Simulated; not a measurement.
## BaO (P6_3/mmc): from the cell to its phonons

The cell of BaO (P6_3/mmc) is at rest. What are its phonons?

Calculated with an electronic-structure code; DFT LDA, scalar-relativistic, plane waves, PAW.

## 1. The structure

Symmetry: P6_3/mmc, No. 194, hexagonal system. The conventional cell has a = 3.703 Å, b = 3.703 Å, c = 6.472 Å, α = 90.00°, β = 90.00°, γ = 120.00°. Nearest to Ba lie 6 O at 2.68 Å. O has 6 Ba at 2.68 Å nearest. Farther neighbours and most contacts between anions are not listed.

## 2. Zone-centre response

The cell comes from relaxations at this level that are not shown. The zone centre is the only wavevector solved here; it holds the modes that light can see, as far as symmetry allows. The response to a homogeneous field gives the Born charges and the dielectric tensor, and its change with displacement the Raman tensors.

Input file input.yaml:

```yaml
crystal:
  lattice:
    - [3.7032111473, 0.0, 0.0]
    - [-1.8516055737, 3.2070749292, 0.0]
    - [0.0, 0.0, 6.4720917756]
  atoms:
    - { symbol: Ba, position: [0.3333333333, 0.6666666667, 0.25] }
    - { symbol: Ba, position: [0.6666666667, 0.3333333333, 0.75] }
    - { symbol: O, position: [0.0, 0.0, 0.5] }
    - { symbol: O, position: [0.0, 0.0, 0.0] }
kpoints:
  mp_grid: { grid: [9, 9, 4] }
hamiltonian:
  xc: lda
scf:
  occupations: { method: fixed }
output:
  eigenvalues: true
phonons:
  method: dfpt
  dielectric: true
  rigid_motions: translations
  raman: true
```

On the command line:

```
dft run input.yaml --threads 4 --pin off --max-ram 7168MiB --backend cpu --events-out ev --progress --plain --runs-dir out
```

Numbers of over 12 decimals in the logs are rounded to 6 here.

Output:

```text
Engine: dft, aarch64-unknown-linux-gnu
Pseudopotentials: kind: paw
Pseudopotential: Ba, paw, valence charge 10, recommended cutoff 420 eV (normal), Ba.paw
Pseudopotential: O, paw, valence charge 6, recommended cutoff 420 eV (normal), O.paw
Functional definition: SPW92
  exchange = slater_x
  correlation = pw_c
Crystal: 4 atoms, lattice volume = 76.866 Å³
Basis set: ecut = 420 eV, 1521 PW (Γ), exchange–correlation on 50×50×96 points (8 copies of the dense FFT grid, shifted against one another)
Bands: 20, of which v1, the nominal top of the filled ones, is band 16 counted from 1 (15 counted from 0)
Symmetry: 24 space group operations
k-points: 95 of 324 (irreducible under 2 space group operations, time reversal used)
Non-local potential: Ba, projectors of the file, l = 0: 3, l = 1: 2, l = 2: 2, l = 3: 2
Non-local potential: O, projectors of the file, l = 0: 2, l = 1: 2, l = 2: 1
PAW form: soft (Blöchl's): semilocal exchange-correlation on the pseudo side does not see the compensation charge
PAW frozen core: Ba, regenerated for the run's functional, and the local potential with it (the file was generated under x = pbe(κ = 0.804, μ = 0.219515), c = pbe(β = 0.066725))
PAW frozen core: O, regenerated for the run's functional, and the local potential with it (the file was generated under x = pbe(κ = 0.804, μ = 0.219515), c = pbe(β = 0.066725))
PAW one-centre angular grid: Ba, 194 points (default); XC on 64 Gauss nodes
PAW one-centre angular grid: O, 110 points (default); XC on 64 Gauss nodes
Initial density: superposition of atomic densities (neutral atoms: chi_scale 0, normalization atom), corrected by the library's trained network
Initial wavefunctions: pseudopotential atomic-orbital guess
Functional: x = slater, c = lda
SCF iter   1: F=—  HF=-12675.266235 eV  |F-HF|=—  |Δ(HF+E_count)|=         —  Δρ=1.27e-2  dr2=1.23e-1  ethr=1.77e-3  ⟨swp⟩=4.0  Hψ=9090  notcnv=0  defer=144
preconditioner: auto → Resta (q_TF=auto, 2.358 Å⁻¹)  ε∞=4.5  [insulator: Δε(μ)=2.222 eV  Ē_g=11.920 eV  n_scr=22 (ndim 8)  ℏωp=22.4 eV  f_vac=0.000  ε∞_Penn≈4.5]
SCF iter   2: F=—  HF=-12675.243971 eV  |F-HF|=—  |Δ(HF+E_count)|=   2.23e-2  Δρ=6.25e-3  dr2=1.71e-2  ethr=3.83e-4  ⟨swp⟩=2.2  Hψ=3638  notcnv=0  defer=186
SCF iter   3: F=—  HF=-12675.240064 eV  |F-HF|=—  |Δ(HF+E_count)|=   3.91e-3  Δρ=1.92e-3  dr2=1.64e-3  ethr=5.36e-5  ⟨swp⟩=2.1  Hψ=2989  notcnv=0  defer=186
SCF iter   4: F=—  HF=-12675.239627 eV  |F-HF|=—  |Δ(HF+E_count)|=   4.37e-4  Δρ=2.35e-4  dr2=4.15e-5  ethr=5.14e-6  ⟨swp⟩=2.5  Hψ=2721  notcnv=0  defer=190
SCF iter   5: F=—  HF=-12675.239624 eV  |F-HF|=—  |Δ(HF+E_count)|=   2.74e-6  Δρ=4.04e-5  dr2=1.30e-6  ethr=1.30e-7  ⟨swp⟩=2.3  Hψ=3400  notcnv=0  defer=17
SCF iter   6: F=—  HF=-12675.239625 eV  |F-HF|=—  |Δ(HF+E_count)|=   9.36e-7  Δρ=6.05e-6  dr2=2.60e-8  ethr=4.07e-9  ⟨swp⟩=2.1  Hψ=3184  notcnv=0
SCF iter   7: F=—  HF=-12675.239625 eV  |F-HF|=—  |Δ(HF+E_count)|=   8.51e-9  Δρ=1.23e-6  dr2=9.45e-10  ethr=8.14e-11  ⟨swp⟩=2.1  Hψ=2817  notcnv=0
SCF iter   8: F=-12675.239625 eV  HF=-12675.239625 eV  |F-HF|=5.46e-12  |Δ(HF+E_count)|=  4.73e-11  Δρ=1.01e-7  dr2=7.13e-12  ethr=1.00e-12  ⟨swp⟩=8.7  Hψ=12964  notcnv=0
SCF 1 converged in 8 iterations: F = -12675.239625 eV  dr2 = 7.13e-12
  greatest PAW one-centre occupation: 0.956 electrons in one spin orbital (limit 2), on the Ba atom at site 1 (counted from 0), in its partial waves of l = 0
NSCF: frozen V_eff on 4 k-points
DFPT response loops at Γ: preconditioner auto → Resta (q_TF=auto, 2.358 Å⁻¹)  ε∞=5.0 (no band partly filled); β = 1.00, the filter's whole step (`scf.mixing.beta` (0.50) is not read by the response loops at its default; to damp them type it under 1.00, their step now; it binds the ground state too); Broyden in place of MSR1
── the response to a field inside a basis, on 12×12×6 k-points: an SCF that follows is theirs, and a resumed run solves both again ──
Bands: 17, of which v1, the nominal top of the filled ones, is band 16 counted from 1 (15 counted from 0)
k-points: 126 of 864 (irreducible under 8 space group operations)
Initial density: handed on by an earlier stage of this run
Initial wavefunctions: pseudopotential atomic-orbital guess (no wavefunctions were taken with the density)
Eigensolver: Dense (126 Hₖ)
SCF iter   1: F=—  HF=-12675.242952 eV  |F-HF|=—  |Δ(HF+E_count)|=         —  Δρ=5.24e-4  dr2=3.90e-5  ethr=1.00e-1
preconditioner: auto → Resta (q_TF=auto, 2.358 Å⁻¹)  ε∞=5.5  [insulator: Δε(μ)=2.471 eV  Ē_g=10.519 eV  n_scr=22 (ndim 8)  ℏωp=22.4 eV  f_vac=0.000  ε∞_Penn≈5.5]
SCF iter   2: F=—  HF=-12675.242941 eV  |F-HF|=—  |Δ(HF+E_count)|=   1.10e-5  Δρ=2.39e-4  dr2=1.91e-5  ethr=1.22e-7
SCF iter   3: F=—  HF=-12675.242938 eV  |F-HF|=—  |Δ(HF+E_count)|=   3.07e-6  Δρ=1.24e-4  dr2=2.13e-6  ethr=5.98e-8
SCF iter   4: F=—  HF=-12675.242938 eV  |F-HF|=—  |Δ(HF+E_count)|=   6.69e-7  Δρ=3.07e-6  dr2=3.86e-9  ethr=6.67e-9
SCF iter   5: F=—  HF=-12675.242938 eV  |F-HF|=—  |Δ(HF+E_count)|=  7.66e-10  Δρ=5.22e-7  dr2=1.32e-10  ethr=1.20e-11
SCF iter   6: F=-12675.242938 eV  HF=-12675.242938 eV  |F-HF|=5.46e-12  |Δ(HF+E_count)|=  6.55e-11  Δρ=9.59e-8  dr2=8.21e-12  ethr=1.00e-12
SCF 1 converged in 6 iterations: F = -12675.242938 eV  dr2 = 8.21e-12
DFPT response loops at Γ: preconditioner auto → Resta (q_TF=auto, 2.358 Å⁻¹)  ε∞=4.9 (no band partly filled); β = 1.00, the filter's whole step (`scf.mixing.beta` (0.50) is not read by the response loops at its default; to damp them type it under 1.00, their step now; it binds the ground state too); Broyden in place of MSR1
DFPT response loops at Γ: mixed as the last ones told, above
SCF converged after 8 iterations
Free energy (F): -12675.239625 eV
Harris-Foulkes:  -12675.239625 eV  (|F-HF|=5.46e-12)
Internal energy: -12675.239625 eV  (E = F + TS)
E sigma→0 (E₀):  -12675.239625 eV
Fermi energy:    9.479613 eV
--- Per-component energies (eV) ---
  E_band       = 1.463698
  E_kinetic    = 691.672824
  E_local      = -1046.213784  (includes V_loc(G=0)·N_el)
  E_nonlocal   = 220.707355
  E_hartree    = 375.136967
  E_xc         = -483.914045
  E_vxc        = -464.871902  (∫ρ·V_xc dr)
  E_paw        = -10409.144823  (= ΣΔE_a)
  E_vpaw       = -150.109627  (= ΣTr[D̂ρ^β])
  E_aug_tail   = 0.004881  (compensation charges beyond the density's cutoff)
  E_ewald      = -2024.247875
  E_core_change = 0.758874  (= ΣΔE_core)
  E_smearing   = -0.000000  (= −TS)
  E_closure    = 0.000000  (closes the sum)
  Σ components = -12675.239625   (vs F -12675.239625, Δ=0.00e0)
--- Band table (eV; the first three rows and the last of 95) ---
  k-point 0: bands = [... 12 lower, 8.3474, 8.3813, 8.3813, 9.4056, 12.8570, 13.2437, 13.6133, 14.8208]
  k-point 1: bands = [... 12 lower, 8.3346, 8.3586, 8.3586, 8.9415, 13.2951, 13.3559, 13.9507, 15.0893]
  k-point 2: bands = [... 12 lower, 8.3289, 8.3289, 8.3289, 8.3289, 13.5423, 13.5423, 15.3282, 15.3282]
  k-point 94: bands = [... 12 lower, 8.4400, 8.4400, 9.1557, 9.1557, 13.3982, 13.3982, 15.1749, 15.1749]
--- Phonons (Γ-DFPT): 4 representative perturbations + reference, on 95 of 324 k-points (Σ response iterations 14) ---
  k mesh reduced under 2 symmetry operations, with k and −k counted as one. Each operation leaves every solved perturbation unchanged. A smaller set is not considered because the run solves the response to a homogeneous field
  ASR residual: 4.265e-5 → 0.000e0 eV/Å²; symmetrization residual: 3.404e-6 eV/Å²
  ASR residual per site (eV/Å²): 2.15e-5 2.15e-5 4.26e-5 4.26e-5
  Γ frequencies (cm⁻¹): 0.00 0.00 0.00 86.33 86.33 150.13 173.59 173.59 175.42 223.50 223.50 440.28
  ε∞ (high-frequency dielectric tensor):
        4.635978     0.000000     0.000000
        0.000000     4.635978     0.000000
        0.000000     0.000000     4.888371
  ε⁰ (static dielectric tensor: ions relaxed, cell fixed):
       15.576858     0.000000     0.000000
        0.000000    15.576858    -0.000000
        0.000000    -0.000000    40.152948
  ε⁰ − ε∞ (ionic part):
       10.940879    -0.000000     0.000000
       -0.000000    10.940879    -0.000000
        0.000000    -0.000000    35.264577
  softest optical mode at Γ: 86.33 cm⁻¹; the repairs (sum rule, projections) moved no ω² at Γ by more than (1.19 cm⁻¹)²
  Born effective charges Z* (e; rows j = field, columns β = displacement):
    site 0:
         2.47323    0.00000   -0.00000
         0.00000    2.47323    0.00000
         0.00000    0.00000    2.98269
    site 1:
         2.47323    0.00000   -0.00000
         0.00000    2.47323    0.00000
         0.00000    0.00000    2.98269
    site 2:
        -2.47323   -0.00000   -0.00000
        -0.00000   -2.47323   -0.00000
        -0.00000    0.00000   -2.98269
    site 3:
        -2.47323   -0.00000    0.00000
        -0.00000   -2.47323    0.00000
        -0.00000   -0.00000   -2.98269
  Z* charge neutrality: 1.504e-3 e pre-enforcement
  solved inside a basis spanned on kpoints, on 12×12×6 k-points: ε∞ is read to err by 1.4e-2, Z* by 1.1e-2 e (field_mesh: kpoints solves on kpoints); Z* is corrected for what the basis lacks
  Raman tensors (in the event stream and the table raman_tensors.tsv): an entry may err by 1.6e-3 Å², one of the second-order susceptibility by 3.7e-20 pm/V (basis, points and sum rule); their sum over the sites missed zero by 1.332e-15 Å² ahead of its enforcement
  optical modes at Γ without the LO–TO term, one row a degenerate level:
      ω (cm⁻¹)  modes    IR ((D/Å)²/amu)  static Raman (Å⁴/amu)  depolarisation
         86.33      2             0.0000                 8.1330           0.750
        150.13      1            28.6467                 0.0000               —
        173.59      2             0.0000                 0.0000               —
        175.42      1             0.0000                 0.0000               —
        223.50      2            39.3930                 0.0000               —
        440.28      1             0.0000                 0.0000               —
  optical modes at Γ + LO–TO along q̂ = [1.0000, 0.0000, 0.0000]:
      ω (cm⁻¹)  modes    IR ((D/Å)²/amu)  static Raman (Å⁴/amu)  depolarisation
         86.33      2             0.0000                 8.1330           0.750
        150.13      1            28.6467                 0.0000               —
        173.59      2             0.0000                 0.0000               —
        175.42      1             0.0000                 0.0000               —
        223.50      1            19.6965                 0.0000               —
        409.69      1            19.6965                 0.0000               —
        440.28      1             0.0000                 0.0000               —
  optical modes at Γ + LO–TO along q̂ = [0.0000, 1.0000, 0.0000]:
      ω (cm⁻¹)  modes    IR ((D/Å)²/amu)  static Raman (Å⁴/amu)  depolarisation
         86.33      2             0.0000                 8.1330           0.750
        150.13      1            28.6467                 0.0000               —
        173.59      2             0.0000                 0.0000               —
        175.42      1             0.0000                 0.0000               —
        223.50      1            19.6965                 0.0000               —
        409.69      1            19.6965                 0.0000               —
        440.28      1             0.0000                 0.0000               —
  optical modes at Γ + LO–TO along q̂ = [0.0000, 0.0000, 1.0000]:
      ω (cm⁻¹)  modes    IR ((D/Å)²/amu)  static Raman (Å⁴/amu)  depolarisation
         86.33      2             0.0000                 8.1330           0.750
        173.59      2             0.0000                 0.0000               —
        175.42      1             0.0000                 0.0000               —
        223.50      2            39.3930                 0.0000               —
        430.29      1            28.6467                 0.0000               —
        440.28      1             0.0000                 0.0000               —
```

The job ended after 9.3 min (4 threads of Arm Neoverse N1, shared host; peak memory 2 GiB).

Reading the cycles: dr2 is the Hartree energy of the density residual (eV), the measure of convergence; HF is the Harris–Foulkes estimate of the energy, which meets the free energy F at convergence.

This step gave:

* gap on the k-mesh: 2.413 eV
* volume per atom: 19.22 Å³
* sum-rule residual before enforcement: 4.26e-5 eV/Å²
* miss of the charge sum rule: 0.001504 e
* estimated error of the dielectric tensor: 0.01423
* estimated error of the Born charges: 0.01130 e
* point group: 6/mmm
* highest optical mode at the zone centre (no LO-TO term): 440.3 cm⁻¹
* lowest optical zone-centre mode: 86.33 cm⁻¹
* mean high-frequency dielectric constant: 4.720
* largest Born charge (third of the trace): 2.643 e
* mean static dielectric constant: 23.77
* top of the zone-centre spectrum with the field: 440.3 cm⁻¹

Without the LO-TO term. Patterns of degenerate modes are one choice out of their space. The modes at Γ (shares of kinetic energy by element, %):

| mode | frequency (cm⁻¹) | symmetry | Ba % | O % |
| --- | --- | --- | --- | --- |
| 1 | 0.0 | acoustic | 90 | 10 |
| 2 | 0.0 | acoustic | 90 | 10 |
| 3 | 0.0 | acoustic | 90 | 10 |
| 4 | 86.3 | E2g | 100 | 0 |
| 5 | 86.3 | E2g | 100 | 0 |
| 6 | 150.1 | A2u | 10 | 90 |
| 7 | 173.6 | E2u | 0 | 100 |
| 8 | 173.6 | E2u | 0 | 100 |
| 9 | 175.4 | B1g | 100 | 0 |
| 10 | 223.5 | E1u | 10 | 90 |
| 11 | 223.5 | E1u | 10 | 90 |
| 12 | 440.3 | B2u | 0 | 100 |

Displacements in mode 5 (86.3 cm⁻¹), the largest set to 1:
```
Ba1  1.00  0.00  0.00
Ba2 -1.00  0.00  0.00
O3   0.00  0.00  0.00
O4   0.00  0.00  0.00
```

Displacements in mode 9 (175.4 cm⁻¹), the largest set to 1:
```
Ba1  0.00  0.00 -1.00
Ba2  0.00  0.00  1.00
O3   0.00  0.00  0.00
O4   0.00  0.00  0.00
```

Optical modes at the zone centre, without and with the macroscopic field of the longitudinal modes; each column is sorted by frequency, so a row need not hold one and the same mode. Modes with and without the field, by row:

```
rank among optical modes  no field (cm⁻¹)  q along (1, 0, 0) (cm⁻¹)  q along (0, 0, 1) (cm⁻¹)
                       1             86.3                      86.3                      86.3
                       2             86.3                      86.3                      86.3
                       3            150.1                     150.1                     173.6
                       4            173.6                     173.6                     173.6
                       5            173.6                     173.6                     175.4
                       6            175.4                     175.4                     223.5
                       7            223.5                     223.5                     223.5
                       8            223.5                     409.7                     430.3
                       9            440.3                     440.3                     440.3
```

Born charge (rows field, columns displacement) (e), principal values of the symmetric part by kind of site:

```
atom  atoms with these values    low  middle   high   mean
 Ba1                        2   2.47    2.47   2.98   2.64
  O3                        2  -2.98   -2.47  -2.47  -2.64
```

In full for O3:

```
-2.47  0.00  0.00
 0.00 -2.47  0.00
 0.00  0.00 -2.98
```

High-frequency dielectric tensor:

```
4.64 0.00 0.00
0.00 4.64 0.00
0.00 0.00 4.89
```

Static dielectric tensor (ions relaxed, fixed cell):

```
15.58  0.00  0.00
 0.00 15.58  0.00
 0.00  0.00 40.15
```

Transverse modes. Lines of the infrared spectrum (strongest = 100):

```
position (cm⁻¹)  label  relative intensity
             86    E2g                 0.0
            150    A2u                  73
            174    E2u                 0.0
            175    B1g                 0.0
            224    E1u                 100
            440    B2u                 0.0
```

Activity x (w_L - w)^4 (n + 1)/w, 532 nm, 300 K; modes without the macroscopic field alone. Lines of the Raman spectrum (strongest = 100):

```csv
position (cm⁻¹),label,relative intensity
86,E2g,100
150,A2u,0.0
174,E2u,0.0
175,B1g,0.0
224,E1u,0.0
440,B2u,0.0
```

Before it was imposed, the acoustic sum rule was missed by 4.3e-5 eV/Å² and the charge sum rule by 0.0015 e. Small misses are needed for a sound result but don't prove that mesh and cutoff are converged. The lowest optical mode is real, 86.3 cm⁻¹.

## 3. Another isotope, element Ba, natural mass 137.327 amu

An isotope changes the mass and not the force constants, so no new electronic calculation is needed; the shifts show which modes move this element.

The same force constants with the mass of Ba changed from 137.327 to 133.905 u (phonopy, no LO-TO term). Both lists are sorted by frequency; levels can cross, so a row need not hold one and the same mode. Modes under 3 cm⁻¹ are left out. Isotope shifts, by row:

| q | rank | natural mass (cm⁻¹) | changed mass (cm⁻¹) |
| --- | --- | --- | --- |
| 0 0 0 | 4 | 86.33 | 87.43 |
| 0 0 0 | 5 | 86.33 | 87.43 |
| 0 0 0 | 6 | 150.1 | 150.3 |
| 0 0 0 | 7 | 173.6 | 173.6 |
| 0 0 0 | 8 | 173.6 | 173.6 |
| 0 0 0 | 9 | 175.4 | 177.7 |
| 0 0 0 | 10 | 223.5 | 223.8 |
| 0 0 0 | 11 | 223.5 | 223.8 |
| 0 0 0 | 12 | 440.3 | 440.3 |

A mode of this element alone would shift by +1.27 %. The highest zone-centre frequency without the field goes from 440.3 to 440.3 cm⁻¹ (+0.0 %). The product of the frequency ratios over all optical modes at Γ is 1.043; the product rule, (m/m′)^(3k/2) (M′/M)^(3/2) with k = 2 such atoms and M the mass of the cell, gives 1.043.

## 4. Isotope substitution, element O, natural mass 15.999 amu

The same for O, from 16.00 to 18.00 u.

A mode of this element alone would shift by -5.72 %. The highest zone-centre frequency without the field goes from 440.3 to 415.1 cm⁻¹ (-5.7 %). The product of the frequency ratios over all optical modes at Γ is 0.716; the product rule, (m/m′)^(3k/2) (M′/M)^(3/2) with k = 2 such atoms and M the mass of the cell, gives 0.716.

## 5. What came out

* space group (within 0.01 Å): P6_3/mmc
* volume per atom: 19.2 Å³
* gap on the k-mesh: 2.41 eV
* highest optical mode at the zone centre (no LO-TO term): 440 cm⁻¹
* top of the zone-centre spectrum with the field: 440 cm⁻¹
* lowest optical zone-centre mode: 86.3 cm⁻¹
* mean high-frequency dielectric constant: 4.72
* mean static dielectric constant: 23.8
* largest Born charge (third of the trace): 2.64 e
* imaginary modes at Γ (the only wavevector solved): none

In words: The structure is stable against zone-centre distortions, since no mode there is imaginary; runs at other wavevectors are not part of this account. Without the field, the optical modes at Γ span 86 to 440 cm⁻¹. The dispersion is not part of this account. The highest mode in this list at Γ, 440.3 cm⁻¹, is mostly motion of O (100 % of the kinetic energy). The macroscopic field leaves the top of the zone-centre spectrum where it is. Lattice motion raises the mean dielectric constant from 4.720 to 23.77. The strongest infrared line is at 224 cm⁻¹. Averaged over orientations, the strongest Raman line at 532 nm and 300 K is at 86 cm⁻¹. Spin-orbit coupling is left out, which can matter for the heavy elements here. These are harmonic frequencies at zero temperature: anharmonic shifts, linewidths and thermal expansion are left out.

[Logs are printed without paths, hosts, clocks, repeated set-up lines and the standing remarks that a program may print on its own settings, such as how far it seeks lower states.]

[Hosts, paths, dates, database ids (printed as entryN), source tags and the programs' standing remarks are cut or masked in the printed files.]
